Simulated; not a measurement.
# TmAu (Pm-3m): phonon inputs changed

Wanted: the effect of changed and faulty phonon settings on TmAu (Pm-3m).

Main program and level: unnamed code; DFT LDA, scalar-relativistic, plane waves, PAW.

In doubt: a part-filled 4f shell, where there is one, can sit in one of many states, so energies may not be the lowest and differences between runs may mislead; derivatives with an open 4f shell can jump between states, which bears on forces and vibrations.

### 1. The starting structure

The structure is cubic, space group Pm-3m (No. 221). The conventional cell has a = 3.485 Å, b = 3.485 Å, c = 3.485 Å, α = 90.00°, β = 90.00°, γ = 90.00°. Nearest to Tm lie 8 Au at 3.02 Å. Nearest to Au lie 8 Tm at 3.02 Å. Farther neighbours are not listed.

### 2. Zone-centre response

The cell comes from relaxations at this level that are not shown. The zone centre comes first: it holds the modes that light can see, as far as symmetry allows. No field response is asked, since the mesh shows no gap.

Contents of input.yaml:

```yaml
crystal:
  lattice:
    - [3.4848123057, 0.0, 0.0]
    - [0.0, 3.4848123057, 0.0]
    - [0.0, 0.0, 3.4848123057]
  atoms:
    - { symbol: Tm, position: [0.5, 0.5, 0.5], spin: 1.43 }
    - { symbol: Au, position: [0.0, 0.0, 0.0] }
kpoints:
  mp_grid: { grid: [12, 12, 12] }
hamiltonian:
  xc: lda
scf:
  occupations: { method: gaussian, width: 0.15 }
output:
  eigenvalues: true
  populations: true
magnetization:
  spin_polarized: true
phonons:
  method: dfpt
```

Run with:

```sh
> dft run input.yaml --threads 8 --pin off --max-ram 14336MiB --backend cpu --events-out ev --progress --plain --runs-dir out
```

Numbers of over 12 decimals in the logs are rounded to 6 here.

The program printed:

```text
Warning: where an SCF of this run starts from atoms to list the orders of its open shells, Tm (site 0, from 0) starts with 1.50 μB on its 4f shell, in the place of the 1.43 μB that the deck gives it: an open f shell starts with all that it can hold by Hund's first rule. To start from spheres of the given moment, type scf.initial_density.shell_occupations: []
Tm: projections on atomic orbitals take those of the free atom [Kr 4d10] 4f13 5s2 5p6 5d0 6s2, of charge +0.00 (hamiltonian.pseudopotentials.projection_atoms); the dataset's partial waves leave at most 2.0e-4 of an orbital's norm unspanned inside its sphere
Engine: dft, x86_64-unknown-linux-gnu
Pseudopotentials: kind: paw
Pseudopotential: Tm, paw, valence charge 23, recommended cutoff 420 eV (normal), Tm.paw
Pseudopotential: Au, paw, valence charge 19, recommended cutoff 420 eV (normal), Au.paw
Functional definition: SPW92
  exchange = slater_x
  correlation = pw_c
Crystal: 2 atoms, lattice volume = 42.319 Å³
Basis set: ecut = 420 eV, 799 PW (Γ), exchange–correlation on 48×48×48 points (8 copies of the dense FFT grid, shifted against one another)
Bands: 27, of which v1, the nominal top of the filled ones, is band 21 counted from 1 (20 counted from 0)
Symmetry: 48 space group operations
Space group: Pm-3m (ITA 221), of the structure as read, at distance tolerance 3.5e-5 Å
Magnetic group: BNS 221.92 (UNI 1594), of the structure as read, at distance tolerance 3.5e-5 Å
k-points: 84 of 1728
Non-local potential: Tm, projectors of the file, l = 0: 3, l = 1: 2, l = 2: 2, l = 3: 3
Non-local potential: Au, projectors of the file, l = 0: 3, l = 1: 2, l = 2: 2, l = 3: 1
PAW form: soft (Blöchl's): semilocal exchange-correlation on the pseudo side does not see the compensation charge
PAW frozen core: Tm, regenerated for the run's functional, and the local potential with it (the file was generated under x = pbe(κ = 0.804, μ = 0.219515), c = pbe(β = 0.066725))
PAW frozen core: Au, regenerated for the run's functional, and the local potential with it (the file was generated under x = pbe(κ = 0.804, μ = 0.219515), c = pbe(β = 0.066725))
PAW one-centre angular grid: Tm, 590 points (default); XC on 64 Gauss nodes
PAW one-centre angular grid: Au, 590 points (default); XC on 64 Gauss nodes
Initial density: superposition of atomic densities (chi_scale 0.1, normalization cell, long waves kept (reshape's long-wave potential 0.00 eV rms))
Starting moments: Σ|m| = 1.43 μB on 1 of 2 sites
Initial wavefunctions: pseudopotential atomic-orbital guess
Functional: x = slater, c = lda
SCF 1 converged in 14 iterations: F = -25548.970661 eV  dr2 = 1.38e-8
  greatest PAW one-centre occupation: 1.002 electrons in one spin orbital (limit 2), on the Au atom at site 1 (counted from 0), in its partial waves of l = 0
a single point of the input's cell can leave the moments in the input for a lower state (scf.lower_state_search): this run first made a single point of its cell. This run's own SCFs start from the density of the state that the single point found, with the moments in the input. The single point stayed on the moments in the input.
k-points: 196 of 1728 (irreducible under 8 space group operations, time reversal used)
Initial density: read from a saved state, or passed on in memory by an earlier SCF of this step, an earlier step, the calling program or the single point that the run made first
Stability of the state it starts from, as read at its close in the collinear treatment: not read negative (Ritz values of 1 − χ₀K, real part plus size of imaginary part, from 0.33 to 0.49, by its mixing steps under the symmetry group of the SCF that read it); its run was given moments
Starting moments: Σ|m| = 1.43 μB on 1 of 2 sites; this step starts from the density that it was given
iter 1 solved again at ethr=7.43e-10 eV; its pass at ethr=3.10e-3 eV (dr2=3.12e-7 eV) is discarded
SCF iter   1: F=—  HF=-25548.970660 eV  |F-HF|=—  |Δ(HF+E_count)|=         —  Δρ=4.92e-7 (↑2.69e-7 ↓4.92e-7)  dr2=1.50e-10  dr2_m=1.50e-11  M=1.304 μB ∫|m|=1.310 μB  β_m=0.65  ethr=7.43e-10  ⟨swp⟩=6.1  Hψ=101038  notcnv=0
preconditioner: auto → Kerker (q_TF=auto, 2.725 Å⁻¹)  [metal: Δε(μ)=0.002 eV  Ē_g=10.194 eV  σ=0.150 eV  W_gap=0.01  n_scr=18 (ndim 8)  ℏωp=32.3 eV  f_vac=0.000  D(μ)=13.22/eV (n_scr^D=304)]
spin=Collinear: Kerker preconditioning applied to the charge; magnetization (m = ρ↑ − ρ↓) channel mixes plain (no charge-response kernel on spin).
SCF iter   2: F=—  HF=-25548.970661 eV  |F-HF|=—  |Δ(HF+E_count)|=   6.44e-7  Δρ=4.20e-7 (↑9.85e-8 ↓4.20e-7)  dr2=6.21e-11  dr2_m=1.49e-11  M=1.304 μB ∫|m|=1.310 μB  β_m=0.65  ethr=1.00e-12  ⟨swp⟩=3.3  Hψ=26073  notcnv=0
SCF iter   3: F=—  HF=-25548.970661 eV  |F-HF|=—  |Δ(HF+E_count)|=  5.09e-11  Δρ=3.13e-7 (↑6.34e-8 ↓3.13e-7)  dr2=3.18e-11  dr2_m=1.09e-11  M=1.304 μB ∫|m|=1.310 μB  β_m=0.82  ethr=1.00e-12  ⟨swp⟩=1.0  Hψ=10590  notcnv=0
SCF iter   4: F=—  HF=-25548.970661 eV  |F-HF|=—  |Δ(HF+E_count)|=  8.37e-11  Δρ=3.55e-7 (↑1.48e-7 ↓3.55e-7)  dr2=9.09e-11  dr2_m=4.52e-12  M=1.304 μB ∫|m|=1.310 μB  β_m=0.60  ethr=1.00e-12  ⟨swp⟩=2.0  Hψ=13410  notcnv=0  recentre
SCF iter   5: F=—  HF=-25548.970661 eV  |F-HF|=—  |Δ(HF+E_count)|=  5.09e-11  Δρ=1.04e-7 (↑1.04e-7 ↓8.35e-8)  dr2=8.88e-12  dr2_m=4.72e-13  M=1.304 μB ∫|m|=1.310 μB  β_m=0.80  ethr=1.00e-12  ⟨swp⟩=2.0  Hψ=14196  notcnv=0
SCF iter   6: F=—  HF=-25548.970661 eV  |F-HF|=—  |Δ(HF+E_count)|=    0.00e0  Δρ=2.13e-8 (↑1.81e-8 ↓2.13e-8)  dr2=6.45e-13  dr2_m=6.49e-14  M=1.304 μB ∫|m|=1.310 μB  β_m=0.89  ethr=1.00e-12  ⟨swp⟩=1.2  Hψ=10660  notcnv=0
SCF iter   7: F=-25548.970661 eV  HF=-25548.970661 eV  |F-HF|=3.64e-12  |Δ(HF+E_count)|=  1.09e-11  Δρ=1.28e-7 (↑1.44e-8 ↓1.28e-7)  dr2=5.47e-12  dr2_m=1.48e-12  M=1.304 μB ∫|m|=1.310 μB  ethr=1.00e-12  ⟨swp⟩=6.1  Hψ=59394  notcnv=0
SCF 2 converged in 7 iterations: F = -25548.970661 eV  dr2 = 5.47e-12
DFPT response loops at Γ: preconditioner auto → Kerker (q_TF=auto, 2.725 Å⁻¹) (partly filled bands, converged f_vac=0.000); β = 1.00, the filter's whole step (`scf.mixing.beta` (0.30) is not read by the response loops under this deck's `scf.mixing.preconditioner`; to damp them name `kerker` or `kerker_dos`, under which they read `scf.mixing.beta`, and type it under 1.00, their step now; both keys bind the ground state too); Broyden in place of MSR1
SCF converged after 7 iterations
Magnetization: 1.3039 μB (21.6519 up, 20.3481 down)
Absolute magnetization: 1.3096 μB (∫|ρ↑−ρ↓|, with the PAW one-centre terms)
Spin contamination: 0.0457 ħ² per cell (⟨S²⟩ above its minimum at these occupations)
Per-site moments (μB) at R_I (Å): [(1.303906, 1.244899), (-0.00189647, 1.244899)]
Free energy (F): -25548.970661 eV
Harris-Foulkes:  -25548.970661 eV  (|F-HF|=3.64e-12)
Internal energy: -25548.821950 eV  (E = F + TS)
E sigma→0 (E₀):  -25548.896305 eV
Entropy (-TS):   -0.148711 eV (-74.356 meV/atom)
Fermi energy:    17.187759 eV
--- Per-component energies (eV) ---
  E_band       = -142.118899
  E_kinetic    = 964.161180
  E_local      = -7360.874278  (includes V_loc(G=0)·N_el)
  E_nonlocal   = 1575.044606
  E_hartree    = 3086.330935
  E_xc         = -394.915887
  E_vxc        = -474.626485  (∫ρ·V_xc dr)
  E_paw        = -16755.839353  (= ΣΔE_a)
  E_vpaw       = -1018.487270  (= ΣTr[D̂ρ^β])
  E_aug_tail   = 0.001301  (compensation charges beyond the density's cutoff)
  E_ewald      = -6665.280946
  E_core_change = 2.550492  (= ΣΔE_core)
  E_smearing   = -0.148711  (= −TS)
  E_closure    = 0.000000  (closes the sum)
  Σ components = -25548.970661   (vs F -25548.970661, Δ=0.00e0)
--- Band table (eV; the first three rows and the last of 392) ---
  k-point 0 ↑: bands = [... 17 lower, 16.1266, 16.1266, 16.1266, 16.1819, 19.2758, 19.2758, 23.8087, 23.8087, ... 2 higher]
  k-point 1 ↑: bands = [... 17 lower, 16.1174, 16.1330, 16.1330, 16.1875, 19.2085, 19.2465, 22.6843, 22.6843, ... 2 higher]
  k-point 2 ↑: bands = [... 17 lower, 16.0923, 16.1513, 16.1513, 16.2033, 18.9660, 19.0233, 21.6889, 21.6889, ... 2 higher]
  k-point 195 ↓: bands = [... 17 lower, 16.9985, 16.9985, 16.9985, 17.1550, 17.1550, 17.1550, 18.4367, 25.3589, ... 2 higher]
--- Phonons (Γ-DFPT): 2 representative perturbations + reference, on 196 of 1728 k-points (Σ response iterations 6) ---
  k mesh reduced under 8 symmetry operations, with k and −k counted as one. Each operation leaves every solved perturbation unchanged. A smaller set is not used because it would not reduce the number of displacements times k-points to solve
  ASR residual: 1.251e-4 → 0.000e0 eV/Å²; symmetrization residual: 3.032e-5 eV/Å²
  ASR residual per site (eV/Å²): 1.25e-4 3.75e-6
  Γ frequencies (cm⁻¹): 0.00 0.00 0.00 99.00 99.00 99.00
  non-analytic LO–TO correction: not included (Born effective charges unavailable; polar crystals: no LO–TO splitting at Γ)
--- Löwdin populations: 2 sites ---
  site symbol       q [e]    m [muB]
     0     Tm     23.5000     1.3013
     1     Au     18.3925     0.0062
  spilling = 0.002559 (of n_electrons = 42.000000)
```

It took 22 s on 8 threads of Intel Xeon Platinum 8488C (Sapphire Rapids), shared host; peak memory 1.4 GiB.

Reading the cycles: dr2 is the Hartree energy of the density residual (eV), the measure of convergence; HF is the Harris–Foulkes estimate of the energy, which meets the free energy F at convergence.

Numbers from this step:

```yaml
magnetization: 1.304 μB
absolute_magnetization: 1.310 μB
site_moments: 1.304, -0.001896 μB
volume_per_atom: 21.16 Å³
gap_on_the_k_mesh: 0 eV
sum_rule_residual_before_enforcement: 1.25e-4 eV/Å²
point_group: m-3m
highest_optical_mode_at_the_zone_centre_no_lo_to_term: 99 cm⁻¹
lowest_optical_zone_centre_mode: 99 cm⁻¹
```

Patterns of degenerate modes are one choice out of their space. The modes at Γ (shares of kinetic energy by element, %):

| mode | frequency (cm⁻¹) | symmetry | Tm % | Au % |
| --- | --- | --- | --- | --- |
| 1 | 0.0 | acoustic | 46 | 54 |
| 2 | 0.0 | acoustic | 46 | 54 |
| 3 | 0.0 | acoustic | 46 | 54 |
| 4 | 99.0 | T1u | 54 | 46 |
| 5 | 99.0 | T1u | 54 | 46 |
| 6 | 99.0 | T1u | 54 | 46 |

Displacements in mode 5 (99.0 cm⁻¹), the largest set to 1:
```
Tm1  0.00  0.18  1.00
Au2  0.00 -0.16 -0.86
```

Before it was imposed, the acoustic sum rule was missed by 1.3e-4 eV/Å². Small misses are needed for a sound result but don't prove that mesh and cutoff are converged. The lowest optical mode is real, 99.0 cm⁻¹.

### 3. Phonons on a q mesh

Stability and thermal properties need the whole zone. Linear response on a 4×4×4 q mesh gives force constants as far as a supercell of that size would.

Changes to input.yaml since step 2:

```diff
@@ -21 +21,8 @@
   method: dfpt
+  qmesh: [4, 4, 4]
+  temperatures: { t_max: 1000, t_step: 50 }
+  qpath:
+    path:
+      - [[0.0, 0.0, 0.0], [0.0, 0.5, 0.0], [0.5, 0.5, 0.0], [0.0, 0.0, 0.0], [0.5, 0.5, 0.5], [0.0, 0.5, 0.0]]
+      - [[0.5, 0.5, 0.5], [0.5, 0.5, 0.0]]
+    npoints: 10
```

The program printed:

```text
[...]
Crystal: 2 atoms, lattice volume = 42.319 Å³
Basis set: ecut = 420 eV, 799 PW (Γ), exchange–correlation on 48×48×48 points (8 copies of the dense FFT grid, shifted against one another)
Bands: 27, of which v1, the nominal top of the filled ones, is band 21 counted from 1 (20 counted from 0)
Symmetry: 48 space group operations
[...]
k-points: 84 of 1728
[...]
Starting moments: Σ|m| = 1.43 μB on 1 of 2 sites
[...]
SCF 1 converged in 14 iterations: F = -25548.970661 eV  dr2 = 1.38e-8
[...]
SCF iter   6: F=-25548.970661 eV  HF=-25548.970661 eV  |F-HF|=7.28e-12  |Δ(HF+E_count)|=  7.28e-12  Δρ=1.68e-7 (↑2.33e-8 ↓1.68e-7)  dr2=7.95e-12  dr2_m=2.36e-12  M=1.304 μB ∫|m|=1.310 μB  ethr=1.00e-12  ⟨swp⟩=6.7  Hψ=27761  notcnv=0
SCF 2 converged in 6 iterations: F = -25548.970661 eV  dr2 = 7.95e-12
[...]
SCF iter   4: F=-25548.970661 eV  HF=-25548.970661 eV  |F-HF|=1.09e-11  |Δ(HF+E_count)|=  7.28e-12  Δρ=1.42e-7 (↑1.69e-8 ↓1.42e-7)  dr2=6.38e-12  dr2_m=1.72e-12  M=1.304 μB ∫|m|=1.310 μB  ethr=1.00e-12  ⟨swp⟩=4.0  Hψ=17560  notcnv=0
SCF 3 converged in 4 iterations: F = -25548.970661 eV  dr2 = 6.38e-12
phonons: the bands overlap, so this run is a metal and interpolates without the dipole-dipole term. If the crystal is really an insulator or semiconductor, its LO-TO splitting is missing
NSCF: frozen V_eff on 84 k-points
[...]
DFPT response loops at q = (0, 0, 0) (fractional): preconditioner auto → Kerker (q_TF=auto, 2.725 Å⁻¹) (partly filled bands, converged f_vac=0.000); β = 1.00, the filter's whole step (`scf.mixing.beta` (0.30) is not read by the response loops under this deck's `scf.mixing.preconditioner`; to damp them name `kerker` or `kerker_dos`, under which they read `scf.mixing.beta`, and type it under 1.00, their step now; both keys bind the ground state too); Broyden in place of MSR1
[...]
SCF converged after 6 iterations
Magnetization: 1.3039 μB (21.6519 up, 20.3481 down)
Absolute magnetization: 1.3096 μB (∫|ρ↑−ρ↓|, with the PAW one-centre terms)
[...]
Per-site moments (μB) at R_I (Å): [(1.303905, 1.244899), (-0.00189648, 1.244899)]
Free energy (F): -25548.970661 eV
[...]
Internal energy: -25548.821950 eV  (E = F + TS)
E sigma→0 (E₀):  -25548.896305 eV
Entropy (-TS):   -0.148711 eV (-74.355 meV/atom)
Fermi energy:    17.187758 eV
[...]
--- Band table (eV; the first three rows and the last of 168) ---
  k-point 0 ↑: bands = [... 17 lower, 16.1266, 16.1266, 16.1266, 16.1819, 19.2758, 19.2758, 23.8087, 23.8087, ... 2 higher]
  k-point 1 ↑: bands = [... 17 lower, 16.1174, 16.1330, 16.1330, 16.1875, 19.2085, 19.2465, 22.6843, 22.6843, ... 2 higher]
  k-point 2 ↑: bands = [... 17 lower, 16.0923, 16.1513, 16.1513, 16.2033, 18.9660, 19.0233, 21.6889, 21.6889, ... 2 higher]
  k-point 83 ↓: bands = [... 17 lower, 16.9985, 16.9985, 16.9985, 17.1550, 17.1550, 17.1550, 18.4367, 25.3589, ... 2 higher]
--- Phonons (Γ-DFPT): 2 representative perturbations + reference (Σ response iterations 6) ---
  ASR residual: 1.486e-4 → 0.000e0 eV/Å²; symmetrization residual: 6.016e-6 eV/Å²
  ASR residual per site (eV/Å²): 1.49e-4 8.92e-5
  Γ frequencies (cm⁻¹): 0.00 0.00 0.00 99.00 99.00 99.00
--- Phonons (arbitrary-q DFPT): 10 irreducible q on the 4×4×4 mesh ---
  q = [0.0000, 0.0000, 0.0000] (star 1, of the zone-centre solve; hermiticity 3.67e-6, symmetrization 2.84e-11): -0.00 -0.00 -0.00 99.00 99.00 99.00
  q = [0.0000, 0.0000, 0.2500] (star 6, 4 solved perturbations in 1848 linear systems a pass and spin channel, the states on 588 of 1728 k-point pairs; hermiticity 5.68e-6, symmetrization 2.75e-12): 38.79 38.79 56.63 91.55 91.55 104.46
[...]
q = [0.0000, 0.2500, -0.5000] (star 12, 6 solved perturbations on 588 of 1728 k-point pairs; hermiticity 6.84e-6, symmetrization 1.44e-13): 42.87 52.11 64.62 72.13 101.79 119.00
[...]
sum rule: each row above includes the acoustic sum rule's correction from the zone centre's row sums; it moved no ω² by more than (0.49 cm⁻¹)²
  mesh force constants: q→R imaginary residual 2.72e-18; ASR residual 1.486e-4 → 0.000e0 eV/Å²; symmetrization residual 4.441e-15 eV/Å²
  interpolated dispersion: 62 rows × 6 modes
  density of states and harmonic sums: on the 20×20×20 q-mesh, interpolated from the force constants of a 4×4×4 supercell (no non-analytic term)
  largest difference from the sums on the solved wave vectors: F 1.53e-2 eV, S 1.93e-5 and C_V 4.01e-6 eV/K
  zero-point energy: 0.027998 eV/cell   skipped modes (ω ≤ 0): 3   left out of the sums: 6.25e-5 of the cell's modes: C_V's classical limit lies that fraction below 3 k_B per atom; for a crystal, a wire or a layer, F and S can be off by more, and a phonons.interpolated_qmesh denser along its periods is the remedy for the sampling
--- Löwdin populations: 2 sites ---
  site symbol       q [e]    m [muB]
     0     Tm     23.5000     1.3013
     1     Au     18.3925     0.0062
  spilling = 0.002559 (of n_electrons = 42.000000)
```

Elapsed: 8 min, on 8 threads; peak memory 5.4 GiB; 55 min of CPU time.

Numbers from this step:

```
sum-rule residual before enforcement                    : 1.49e-4 eV/Å²
lowest frequency on the path                            : 0 cm⁻¹
highest frequency on the path or at a solved wavevector : 120 cm⁻¹
mean frequency                                          : 75.3 cm⁻¹
Debye temperature (second moment)                       : 149 K
logarithmic mean frequency                              : 69.7 cm⁻¹
lowest mode on the q mesh (acoustic modes at Γ apart)   : 28.41 cm⁻¹
zero-point energy per atom                              : 14 meV
heat capacity at 300 K                                  : 24.64 J/(mol atoms K)
vibrational entropy at 300 K                            : 52.44 J/(mol atoms K)
```

Frequencies (cm⁻¹) solved at each irreducible wavevector; negative means imaginary. Frequencies by wavevector, by row:

| q in reciprocal lattice units | star | mode 1 | mode 2 | mode 3 | mode 4 | mode 5 | mode 6 |
| --- | --- | --- | --- | --- | --- | --- | --- |
| 0 0 0 | 1 | 0 | 0 | 0 | 99 | 99 | 99 |
| 0 0 0.25 | 6 | 38.8 | 38.8 | 56.6 | 91.5 | 91.5 | 104.5 |
| 0 0 -0.5 | 3 | 67.4 | 67.4 | 70.9 | 71.8 | 71.8 | 119.1 |
| 0 0.25 0.25 | 12 | 29.4 | 49.7 | 68.7 | 84.7 | 97.4 | 106.8 |
| 0 0.25 -0.5 | 12 | 42.9 | 52.1 | 64.6 | 72.1 | 101.8 | 119 |
| 0 -0.5 -0.5 | 3 | 28.4 | 28.4 | 62.4 | 70.9 | 120 | 120 |
| 0.25 0.25 0.25 | 8 | 49.2 | 49.2 | 58.9 | 98.9 | 101.2 | 101.2 |
| 0.25 0.25 -0.5 | 12 | 41.8 | 50.2 | 65.9 | 91.6 | 100.2 | 117.3 |
| 0.25 -0.5 -0.5 | 6 | 48 | 48 | 62.5 | 89.2 | 116 | 116 |
| -0.5 -0.5 -0.5 | 1 | 61.2 | 61.2 | 61.2 | 112.1 | 112.1 | 112.1 |

Symmetry leaves 10 wavevectors to solve. The lowest mode among them, the acoustic zeros apart, lies at q = (0, -0.5, -0.5) and is real, 28.4 cm⁻¹.

[end of part 1 of 2]

[Logs are printed without paths, hosts, clocks, repeated set-up lines and the standing remarks that a program may print on its own settings, such as how far it seeks lower states.]

[Hosts, paths, dates, database ids (printed as entryN), source tags and the programs' standing remarks are cut or masked in the printed files.]
